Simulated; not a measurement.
## Charge state 0 of Zn_Al in Al2O3 (R-3c)

Aim: the structure, spin and electronic states of Zn_Al in Al2O3 (R-3c) with charge 0. The model is a cell of 80 host atoms with 1 Al taken out and 1 Zn put in.

Calculated with an electronic-structure code; plane-wave PAW DFT, PBEsol; relaxation and single points of a defect supercell.

### Step 1. Starting point

The cell holds 80 atoms: 31 Al, 1 Zn and 48 O. Cell: a = 10.278 Å, b = 10.278 Å, c = 10.278 Å, α = 55.3°, β = 55.3°, γ = 55.3°. It derives from Al2O3 (space group R-3c). Nearest the centre at fractional (0.426, 0.426, 0.426): Zn2 at 0.00 Å, O49 at 1.86 Å, O20 at 1.86 Å, O26 at 1.86 Å, O47 at 1.97 Å, O25 at 1.97 Å, O18 at 1.97 Å, Al1 at 2.66 Å.

Structure file:

```xyz
80
Lattice="4.7733 2.7559 8.6752 -4.7733 2.7559 8.6752 0.0000 -5.5117 8.6752" Properties=species:S:1:pos:R:3 pbc="T T T"
Al    0.0000    0.0000    8.4317
Zn    0.0000    0.0000   11.0876
Al    0.0000    0.0000    1.9253
Al    0.0000    0.0000    4.5811
O     0.9268   -1.3779    5.4220
O     1.6567    0.1137    7.5908
O    -1.6567   -0.1137    5.4220
O     0.7299    1.4916    5.4220
O    -0.7299   -1.4916    7.5908
O    -0.9268    1.3779    7.5908
Al    0.0000   -2.7559   12.7694
Al    0.0000   -2.7559   15.4252
Al    0.0000   -2.7559    6.2629
Al    0.0000   -2.7559    8.9188
O     0.9268   -4.1338    9.7597
O     1.6567   -2.6422   11.9285
O    -1.6567   -2.8696    9.7597
O     0.7299   -1.2642    9.7597
O    -0.7299   -4.2475   11.9285
O    -0.9268   -1.3779   11.9285
Al   -2.3867    1.3779   12.7694
Al   -2.3867    1.3779   15.4252
Al   -2.3867    1.3779    6.2629
Al   -2.3867    1.3779    8.9188
O    -1.4598    0.0000    9.7597
O    -0.7299    1.4916   11.9285
O    -4.0434    1.2642    9.7597
O    -1.6567    2.8696    9.7597
O    -3.1166   -0.1137   11.9285
O    -3.3135    2.7559   11.9285
Al   -2.3867   -1.3779   17.1070
Al   -2.3867   -1.3779   19.7628
Al   -2.3867   -1.3779   10.6005
Al   -2.3867   -1.3779   13.2564
O    -1.4598   -2.7559   14.0973
O    -0.7299   -1.2642   16.2661
O    -4.0434   -1.4916   14.0973
O    -1.6567    0.1137   14.0973
O    -3.1166   -2.8696   16.2661
O    -3.3135    0.0000   16.2661
Al    2.3867    1.3779   12.7694
Al    2.3867    1.3779   15.4252
Al    2.3867    1.3779    6.2629
Al    2.3867    1.3779    8.9188
O     3.3135    0.0000    9.7597
O     4.0434    1.4916   11.9285
O     0.7299    1.2642    9.7597
O     3.1166    2.8696    9.7597
O     1.6567   -0.1137   11.9285
O     1.4598    2.7559   11.9285
Al    2.3867   -1.3779   17.1070
Al    2.3867   -1.3779   19.7628
Al    2.3867   -1.3779   10.6005
Al    2.3867   -1.3779   13.2564
O     3.3135   -2.7559   14.0973
O     4.0434   -1.2642   16.2661
O     0.7299   -1.4916   14.0973
O     3.1166    0.1137   14.0973
O     1.6567   -2.8696   16.2661
O     1.4598    0.0000   16.2661
Al    0.0000    2.7559   17.1070
Al    0.0000    2.7559   19.7628
Al    0.0000    2.7559   10.6005
Al    0.0000    2.7559   13.2564
O     0.9268    1.3779   14.0973
O     1.6567    2.8696   16.2661
O    -1.6567    2.6422   14.0973
O     0.7299    4.2475   14.0973
O    -0.7299    1.2642   16.2661
O    -0.9268    4.1338   16.2661
Al    0.0000    0.0000   21.4446
Al    0.0000    0.0000   24.1004
Al    0.0000    0.0000   14.9382
Al    0.0000    0.0000   17.5940
O     0.9268   -1.3779   18.4349
O     1.6567    0.1137   20.6037
O    -1.6567   -0.1137   18.4349
O     0.7299    1.4916   18.4349
O    -0.7299   -1.4916   20.6037
O    -0.9268    1.3779   20.6037
```

Screening for the image-charge correction: ε∞ = (3.29, 3.29, 3.26), ε0 = (9.66, 9.66, 11.75), from a response run on this crystal (DFPT, PBEsol) at that run's own cell.

The cell's shortest repeat is 9.5 Å.

The run is spin-polarised, with the moment locked to 1 μB.

### Step 2. Relaxing the atoms, PBEsol

Random displacements of about 0.05 Å break the site symmetry at the start, so that the relaxation can reach a distorted minimum if there is one. Forces are taken at one point at (¼, ¼, ¼). The electron count is odd, so at least one spin is unpaired; this run locks the moment at 1 μB.

The input, q0_M1.relax/input.yaml:

```yaml
crystal:
  lattice:
    - [2.38665266, 1.37793456, 4.33762254]
    - [-2.38665266, 1.37793456, 4.33762254]
    - [0.0, -2.75586912, 4.33762254]
  atoms:
    - { symbol: Al, position: [0.6479532, 0.6479532, 0.6479532] }
    - { symbol: Al, position: [0.8520468, 0.8520468, 0.8520468] }
    - { symbol: Al, position: [0.1479532, 0.1479532, 0.1479532] }
    - { symbol: Al, position: [0.3520468, 0.3520468, 0.3520468] }
    - { symbol: O, position: [0.44416831, 0.05583169, 0.75] }
    - { symbol: O, position: [0.94416831, 0.25, 0.55583169] }
    - { symbol: O, position: [0.05583169, 0.75, 0.44416831] }
    - { symbol: O, position: [0.75, 0.44416831, 0.05583169] }
    - { symbol: O, position: [0.25, 0.55583169, 0.94416831] }
    - { symbol: O, position: [0.55583169, 0.94416831, 0.25] }
  supercell: [2, 2, 2]
  defects: [{ substitution: { at: 1, symbol: Zn } }]
basis:
  ecutwfc: 420
  xc_grid: 2
hamiltonian:
  xc: pbesol
  pseudopotentials: { kind: paw, paw: { folder: soft_1 }, xc_functional: pbe }
kpoints:
  mp_grid: { grid: [1, 1, 1], shift: [0.25, 0.25, 0.25] }
magnetization:
  spin_polarized: true
  initial_magnetization: 1
  spin_locking: { lock_magnetization: hard }
scf:
  occupations: { method: fixed }
  max_iter: 80
output:
  forces: true
  charged_corrections: { epsilon: [3.29, 3.29, 3.26], static_epsilon: [9.66, 9.66, 11.75] }
relax:
  f_tol: 0.02
  max_steps: 80
  random_displacement: { amplitude: 0.05, seed: 2269 }
checkpoint:
  write: "../q0_M1.relax.run"
  compress: false
  write_wavefunctions: true
  write_every: 100000
```

On the command line:

```console
> dft run input.yaml --threads 4 --pin off --max-ram 7536MiB --backend cpu --events-out ev --progress --plain --runs-dir out
```

Numbers of over 12 decimals in the logs are rounded to 6 here.

The log of the run:

```text
[... repeated set-up lines and file paths are left out, and long positions are rounded to six places ...]
Engine: dft, aarch64-unknown-linux-gnu
Pseudopotentials: kind: paw
Pseudopotential: Al, paw, valence charge 3, recommended cutoff 420 eV (normal), soft_1/Al.paw
Pseudopotential: Zn, paw, valence charge 12, recommended cutoff 420 eV (normal), soft_1/Zn.paw
Pseudopotential: O, paw, valence charge 6, recommended cutoff 420 eV (normal), soft_1/O.paw
Functional definition: PBEsol
  exchange = pbesol_x
  correlation = pbesol_c
Crystal: 80 atoms, lattice volume = 684.717 Å³
Basis set: ecut = 420 eV, 13355 PW (Γ), exchange–correlation on 144×144×144 points (8 copies of the dense FFT grid, shifted against one another)
Bands: 277, of which v1, the nominal top of the filled ones, is band 197 counted from 1 (196 counted from 0)
Symmetry: 1 space group operations
k-points: 1
Non-local potential: Al, projectors of the file, l = 0: 2, l = 1: 2, l = 2: 1
Non-local potential: Zn, projectors of the file, l = 0: 2, l = 1: 2, l = 2: 3, l = 3: 1
Non-local potential: O, projectors of the file, l = 0: 2, l = 1: 2, l = 2: 1
PAW form: soft (Blöchl's): semilocal exchange-correlation on the pseudo side does not see the compensation charge
PAW frozen core: Al, regenerated for the run's functional, and the local potential with it (the file was generated under x = pbe(κ = 0.804, μ = 0.219515), c = pbe(β = 0.066725))
PAW frozen core: Zn, regenerated for the run's functional, and the local potential with it (the file was generated under x = pbe(κ = 0.804, μ = 0.219515), c = pbe(β = 0.066725))
PAW frozen core: O, regenerated for the run's functional, and the local potential with it (the file was generated under x = pbe(κ = 0.804, μ = 0.219515), c = pbe(β = 0.066725))
PAW one-centre angular grid: Al, 110 points (default); XC on 64 Gauss nodes
PAW one-centre angular grid: Zn, 590 points (default); XC on 64 Gauss nodes
PAW one-centre angular grid: O, 110 points (default); XC on 64 Gauss nodes
Initial density: superposition of atomic densities (chi_scale 0.1, normalization cell, long waves kept (reshape's long-wave potential 0.41 eV rms))
Starting moments: Σ|m| = 1 μB on 80 of 80 sites
Initial wavefunctions: pseudopotential atomic-orbital guess
Functional: x = pbesol(κ = 0.804, μ = 0.123457), c = pbesol(β = 0.046)
SCF iter   1: F=—  HF=-46606.221213 eV  |F-HF|=—  |Δ(HF+E_count)|=         —  Δρ=6.10e-2 (↑6.10e-2 ↓6.00e-2)  dr2=9.82e1  dr2_m=5.93e-2  M=1.000 μB ∫|m|=1.007 μB  β_m=0.30  ethr=3.10e-3  ⟨swp⟩=6.0  Hψ=1698  notcnv=0  defer=156
preconditioner: auto → Resta (q_TF=auto, 2.487 Å⁻¹)  ε∞=3.4  [insulator: Δε(μ)=0.031 eV  Ē_g=18.321 eV  n_scr=174 (ndim 8)  ℏωp=28.1 eV  f_vac=0.000  ε∞_Penn≈3.4]
spin=Collinear: Resta preconditioning applied to the charge; magnetization (m = ρ↑ − ρ↓) channel mixes plain (no charge-response kernel on spin).
SCF iter   2: F=—  HF=-46585.248634 eV  |F-HF|=—  |Δ(HF+E_count)|=    2.10e1  Δρ=3.03e-2 (↑3.03e-2 ↓2.94e-2)  dr2=2.42e1  dr2_m=1.54e-1  M=1.000 μB ∫|m|=1.033 μB  β_m=0.43  ethr=3.10e-3  ⟨swp⟩=2.5  Hψ=936  notcnv=0  defer=156
SCF iter   3: F=—  HF=-46579.032119 eV  |F-HF|=—  |Δ(HF+E_count)|=    6.22e0  Δρ=1.65e-2 (↑1.35e-2 ↓1.65e-2)  dr2=3.31e0  dr2_m=1.83e-1  M=1.000 μB ∫|m|=1.081 μB  β_m=0.53  ethr=3.10e-3  ⟨swp⟩=2.5  Hψ=795  notcnv=0  defer=157
SCF iter   4: F=—  HF=-46578.851919 eV  |F-HF|=—  |Δ(HF+E_count)|=   1.80e-1  Δρ=1.34e-2 (↑7.10e-3 ↓1.34e-2)  dr2=2.02e0  dr2_m=1.44e-1  M=1.000 μB ∫|m|=1.085 μB  β_m=0.51  ethr=8.43e-4  ⟨swp⟩=2.5  Hψ=874  notcnv=0  defer=157
SCF iter   5: F=—  HF=-46578.551713 eV  |F-HF|=—  |Δ(HF+E_count)|=   3.00e-1  Δρ=4.03e-3 (↑2.33e-3 ↓4.03e-3)  dr2=1.45e-1  dr2_m=1.54e-2  M=1.000 μB ∫|m|=1.077 μB  β_m=0.55  ethr=5.15e-4  ⟨swp⟩=2.5  Hψ=709  notcnv=0  defer=157
SCF iter   6: F=—  HF=-46578.566649 eV  |F-HF|=—  |Δ(HF+E_count)|=   1.49e-2  Δρ=6.11e-3 (↑7.84e-4 ↓6.11e-3)  dr2=2.82e-1  dr2_m=5.27e-2  M=1.000 μB ∫|m|=1.095 μB  β_m=0.55  ethr=3.69e-5  ⟨swp⟩=3.0  Hψ=839  notcnv=0  defer=157
SCF iter   7: F=—  HF=-46578.569736 eV  |F-HF|=—  |Δ(HF+E_count)|=   3.09e-3  Δρ=5.85e-3 (↑8.11e-4 ↓5.85e-3)  dr2=2.69e-1  dr2_m=4.54e-2  M=1.000 μB ∫|m|=1.098 μB  β_m=0.42  ethr=3.69e-5  ⟨swp⟩=3.0  Hψ=714  notcnv=0  defer=157
SCF iter   8: F=—  HF=-46578.554041 eV  |F-HF|=—  |Δ(HF+E_count)|=   1.57e-2  Δρ=3.72e-3 (↑4.14e-4 ↓3.72e-3)  dr2=1.03e-1  dr2_m=1.96e-2  M=1.000 μB ∫|m|=1.086 μB  β_m=0.47  ethr=3.69e-5  ⟨swp⟩=2.0  Hψ=405  notcnv=0  defer=157
SCF iter   9: F=—  HF=-46578.549706 eV  |F-HF|=—  |Δ(HF+E_count)|=   4.33e-3  Δρ=7.92e-4 (↑1.53e-4 ↓7.92e-4)  dr2=4.39e-3  dr2_m=8.96e-4  M=1.000 μB ∫|m|=1.080 μB  β_m=0.63  ethr=2.63e-5  ⟨swp⟩=2.0  Hψ=403  notcnv=0  defer=157
SCF iter  10: F=—  HF=-46578.550791 eV  |F-HF|=—  |Δ(HF+E_count)|=   1.09e-3  Δρ=1.27e-3 (↑1.02e-4 ↓1.27e-3)  dr2=1.06e-2  dr2_m=2.59e-3  M=1.000 μB ∫|m|=1.081 μB  β_m=0.63  ethr=1.12e-6  ⟨swp⟩=2.0  Hψ=694  notcnv=0  defer=157
SCF iter  11: F=—  HF=-46578.550537 eV  |F-HF|=—  |Δ(HF+E_count)|=   2.54e-4  Δρ=5.38e-4 (↑6.17e-5 ↓5.38e-4)  dr2=2.19e-3  dr2_m=4.26e-4  M=1.000 μB ∫|m|=1.081 μB  β_m=0.82  ethr=1.12e-6  ⟨swp⟩=1.5  Hψ=402  notcnv=0  defer=157
SCF iter  12: F=—  HF=-46578.550515 eV  |F-HF|=—  |Δ(HF+E_count)|=   2.17e-5  Δρ=3.26e-4 (↑3.14e-5 ↓3.26e-4)  dr2=7.43e-4  dr2_m=1.61e-4  M=1.000 μB ∫|m|=1.081 μB  β_m=0.71  ethr=5.58e-7  ⟨swp⟩=2.0  Hψ=407  notcnv=0  defer=157
SCF iter  13: F=—  HF=-46578.550510 eV  |F-HF|=—  |Δ(HF+E_count)|=   5.71e-6  Δρ=3.12e-4 (↑2.58e-5 ↓3.12e-4)  dr2=7.41e-4  dr2_m=1.37e-4  M=1.000 μB ∫|m|=1.081 μB  β_m=0.59  ethr=1.89e-7  ⟨swp⟩=2.0  Hψ=516  notcnv=0  defer=157
SCF iter  14: F=—  HF=-46578.550482 eV  |F-HF|=—  |Δ(HF+E_count)|=   2.75e-5  Δρ=5.23e-5 (↑1.18e-5 ↓5.23e-5)  dr2=2.08e-5  dr2_m=3.79e-6  M=1.000 μB ∫|m|=1.081 μB  β_m=0.60  ethr=1.89e-7  ⟨swp⟩=1.0  Hψ=401  notcnv=0  defer=157
SCF iter  15: F=—  HF=-46578.550482 eV  |F-HF|=—  |Δ(HF+E_count)|=   1.01e-7  Δρ=3.24e-5 (↑3.00e-6 ↓3.24e-5)  dr2=7.74e-6  dr2_m=1.51e-6  M=1.000 μB ∫|m|=1.081 μB  β_m=0.61  ethr=2.54e-9  ⟨swp⟩=4.0  Hψ=1241  notcnv=0
SCF iter  16: F=-46578.550482 eV  HF=-46578.550482 eV  |F-HF|=1.58e-7  |Δ(HF+E_count)|=   2.05e-7  Δρ=5.23e-6 (↑2.16e-6 ↓5.23e-6)  dr2=2.56e-7  dr2_m=3.07e-8  M=1.000 μB ∫|m|=1.081 μB  ethr=1.97e-9  ⟨swp⟩=3.0  Hψ=950  notcnv=0
SCF 1 converged in 16 iterations: F = -46578.550482 eV  dr2 = 2.56e-7
  greatest PAW one-centre occupation: 0.997 electrons in one spin orbital (limit 2), on the Zn atom at site 1 (counted from 0), in its partial waves of l = 2
relax step   1: F+E_penalty+E_count = -46578.55048196 eV  Δ(F+E_penalty+E_count) = +0.000e0 eV  max|allowed force component| = 2.513e0 eV/Å  Δτ_max = 0.0000 Å  (16 SCF iters, dr2 threshold 1.00e-5 eV, accepted)
[... the SCF cycles and remarks between the steps are left out from here to the last step ...]
relax step   2: F+E_penalty+E_count = -46580.11894092 eV  Δ(F+E_penalty+E_count) = -1.568e0 eV  max|allowed force component| = 1.239e0 eV/Å  Δτ_max = 0.0686 Å  (8 SCF iters, dr2 threshold 1.00e-4 eV, accepted)
relax step   3: F+E_penalty+E_count = -46581.03193260 eV  Δ(F+E_penalty+E_count) = -9.130e-1 eV  max|allowed force component| = 2.963e-1 eV/Å  Δτ_max = 0.1084 Å  (10 SCF iters, dr2 threshold 9.59e-5 eV, accepted)
relax step   4: F+E_penalty+E_count = -46581.04095352 eV  Δ(F+E_penalty+E_count) = -9.021e-3 eV  max|allowed force component| = 1.188e-1 eV/Å  Δτ_max = 0.0228 Å  (9 SCF iters, dr2 threshold 5.49e-6 eV, accepted)
relax step   5: F+E_penalty+E_count = -46581.04373608 eV  Δ(F+E_penalty+E_count) = -2.783e-3 eV  max|allowed force component| = 1.242e-2 eV/Å  Δτ_max = 0.0046 Å  (9 SCF iters, dr2 threshold 8.82e-7 eV, accepted)
iter 1 solved again at ethr=1.27e-11 eV; its pass at ethr=3.10e-3 eV (dr2=5.01e-8 eV) is discarded
SCF iter   1: F=—  HF=-46581.043736 eV  |F-HF|=—  |Δ(HF+E_count)|=         —  Δρ=2.09e-6 (↑1.03e-6 ↓2.09e-6)  dr2=5.01e-8  dr2_m=3.81e-9  M=1.000 μB ∫|m|=1.092 μB  β_m=0.30  ethr=1.27e-11  ⟨swp⟩=1.0  Hψ=1258  notcnv=0  defer=152
iter 2 did not close the SCF: its close was put off for a magnetic moment that had not settled (scf_convergence_deferred on its scf_iter line)
SCF iter   2: F=-46581.043736 eV  HF=-46581.043736 eV  |F-HF|=3.92e-8  |Δ(HF+E_count)|=   3.90e-9  Δρ=2.40e-6 (↑5.79e-7 ↓2.40e-6)  dr2=5.25e-8  dr2_m=7.42e-9  M=1.000 μB ∫|m|=1.092 μB  β_m=0.26  ethr=1.27e-11  ⟨swp⟩=3.0  Hψ=1207  notcnv=0
iter 3 did not close the SCF: its close was put off for a magnetic moment that had not settled (scf_convergence_deferred on its scf_iter line)
SCF iter   3: F=-46581.043736 eV  HF=-46581.043736 eV  |F-HF|=7.95e-9  |Δ(HF+E_count)|=   1.78e-9  Δρ=1.14e-6 (↑4.78e-7 ↓1.14e-6)  dr2=1.45e-8  dr2_m=1.55e-9  M=1.000 μB ∫|m|=1.092 μB  β_m=0.25  ethr=1.27e-11  ⟨swp⟩=1.5  Hψ=967  notcnv=0
SCF iter   4: F=-46581.043736 eV  HF=-46581.043736 eV  |F-HF|=4.15e-10  |Δ(HF+E_count)|=  1.96e-10  Δρ=4.29e-7 (↑3.39e-7 ↓4.29e-7)  dr2=3.50e-9  dr2_m=1.22e-10  M=1.000 μB ∫|m|=1.092 μB  ethr=3.69e-12  ⟨swp⟩=1.0  Hψ=964  notcnv=0
SCF 6 converged in 4 iterations: F = -46581.043736 eV  dr2 = 3.50e-9
relax step   6: F+E_penalty+E_count = -46581.04373611 eV  Δ(F+E_penalty+E_count) = -3.457e-8 eV  max|allowed force component| = 1.243e-2 eV/Å  Δτ_max = 0.0000 Å  (4 SCF iters, accepted)
NSCF: frozen V_eff on 1 k-points
the band table was solved once a step of the walk had ended and its energy, with any forces and stress, was formed, with the checks that follow a solve (2847 applications of the Hamiltonian). They found nothing against the state; [...]
SCF converged after 4 iterations
Magnetization: 1.0000 μB (197.0000 up, 196.0000 down)
Absolute magnetization: 1.0927 μB (∫|ρ↑−ρ↓|, with the PAW one-centre terms)
Spin contamination: 0.0008 ħ² per cell (⟨S²⟩ above its minimum at these occupations)
Per-site moments (μB) at R_I (Å): [(-0.00073388, 0.773931), (0.137240, 0.798976), (-8.43220484557893e-5, 0.767436), [... 77 left out ...]
Free energy (F): -46581.043736 eV
Harris-Foulkes:  -46581.043736 eV  (|F-HF|=4.15e-10)
Internal energy: -46581.043736 eV  (E = F + TS)
E sigma→0 (E₀):  -46581.043736 eV
Fermi energy:    7.916094 (↑ 7.753508, ↓ 7.916094) eV
--- Per-component energies (eV) ---
  E_band       = 501.545491
  E_kinetic    = 9212.730156
  E_local      = -17903.952359  (includes V_loc(G=0)·N_el)
  E_nonlocal   = 3642.935629
  E_hartree    = 6812.265736
  E_xc         = -4718.413030
  E_vxc        = -5433.837852  (∫ρ·V_xc dr)
  E_paw        = -23582.002720  (= ΣΔE_a)
  E_vpaw       = -2640.899365  (= ΣTr[D̂ρ^β])
  E_aug_tail   = 0.037741  (compensation charges beyond the density's cutoff)
  E_ewald      = -20047.729375
  E_core_change = 3.084487  (= ΣΔE_core)
  E_smearing   = -0.000000  (= −TS)
  E_closure    = 0.000000  (closes the sum)
  Σ components = -46581.043736   (vs F -46581.043736, Δ=0.00e0)
--- Forces (eV/Å), atoms counted from 1 ---
  atom   1  Al    -0.00373533    -0.00188005    -0.01119551
  atom   2  Zn     0.00187193     0.00409179    -0.00555493
  [... 15 atoms left out ...]
  atom  18  O      0.00085980     0.00263354     0.00857538
  [... 1 atom left out ...]
  atom  20  O     -0.00254831     0.00270261     0.00405020
  [... 4 atoms left out ...]
  atom  25  O      0.00701481    -0.00102518     0.00633068
  atom  26  O      0.00146949     0.00144046     0.00266663
  [... 20 atoms left out ...]
  atom  47  O     -0.00437393    -0.00605150     0.00616094
  [... 1 atom left out ...]
  atom  49  O     -0.00588467    -0.00573543     0.00095852
  [... 3 atoms left out ...]
  atom  53  Al     0.00980613     0.00801836     0.00424818
  [... 9 atoms left out ...]
  atom  63  Al    -0.00036621     0.00197324     0.00109716
  [... 17 atoms left out ...]
  max |Σ_I F_I| component: 2.68e-5 eV/Å
--- Band table (eV) ---
  k-point 0 ↑: bands = ["-11.5151", "-10.9950", "-10.5605", "-10.5356", [... 269 left out ...] "20.6451", "20.7054", "20.7066", "20.7742"]
  k-point 0 ↓: bands = ["-11.4962", "-10.9750", "-10.5341", "-10.5165", [... 269 left out ...] "20.6551", "20.7127", "20.7138", "20.7795"]
--- Relaxed structure (6 steps of the walk, 6 accepted, 0 SCFs on fresh bases) ---
  F+E_penalty+E_count = -46581.04373611 eV   max|allowed force component| = 1.243e-2 eV/Å
  atoms:
    - { symbol: Al, position: [0.325543, 0.324616, 0.325228] }
    - { symbol: Zn, position: [0.429862, 0.429013, 0.429666] }
    [... 15 atoms left out ...]
    - { symbol: O, position: [0.375893, 0.212433, 0.529101] }
    [... 1 atom left out ...]
    - { symbol: O, position: [0.266707, 0.473480, 0.637593] }
    [... 4 atoms left out ...]
    - { symbol: O, position: [0.213311, 0.528550, 0.375632] }
    - { symbol: O, position: [0.474381, 0.636943, 0.266463] }
    [... 20 atoms left out ...]
    - { symbol: O, position: [0.529421, 0.375025, 0.212998] }
    [... 1 atom left out ...]
    - { symbol: O, position: [0.637845, 0.265841, 0.474087] }
    [... 3 atoms left out ...]
    - { symbol: Al, position: [0.574677, 0.073378, 0.573951] }
    [... 9 atoms left out ...]
    - { symbol: Al, position: [0.574193, 0.573875, 0.073987] }
    [... 17 atoms left out ...]
```

Wall time 1.7 min (4 threads of Arm Neoverse V2, shared host); peak memory 2.3 GiB; 6.8 min of CPU time.

Step by step:

```tsv
step	energy less that of the first step (eV)	largest force component (eV/Å)
1	0.0000	2.5134
2	-1.5685	1.2388
3	-2.4815	0.2963
4	-2.4905	0.1188
5	-2.4933	0.0124
6	-2.4933	0.0124
```

The atoms that moved most (Å, from the sites as typed, ahead of the random displacement, the mean shift of all atoms taken out):

```tsv
atom	dx	dy	dz	length
O20	-0.064	-0.095	0.021	0.117
O49	0.115	-0.008	0.021	0.117
O26	-0.050	0.103	0.021	0.117
O47	0.003	0.055	-0.069	0.088
O18	0.046	-0.030	-0.069	0.088
Zn2	0.000	0.000	0.088	0.088
O25	-0.049	-0.025	-0.068	0.088
Al1	0.000	0.000	0.027	0.027
```

The largest force component ends at 0.0124 eV/Å, within the tolerance of 0.02 eV/Å. The energy fell by 2.49 eV, counted from the randomly displaced start.

Neighbours of Zn2 at the end:

```tsv
atom	distance (Å)
O20	1.937
O26	1.937
O49	1.937
O25	2.116
O18	2.117
O47	2.117
Al1	2.717
Al53	2.817
Al33	2.817
Al63	2.817
```

(Continued in part 2 of 2.)

[Logs are printed without paths, hosts, clocks, repeated set-up lines and the standing remarks that a program may print on its own settings, such as how far it seeks lower states.]

[Hosts, paths, dates, database ids (printed as entryN), source tags and the programs' standing remarks are cut or masked in the printed files.]

[A defect's name tells the site on which it was built; relaxed atoms can leave that site.]

[For some hosts the program warned that the k-mesh of the response run may be too coarse for force constants and the static dielectric constant; such warnings are not shown here.]
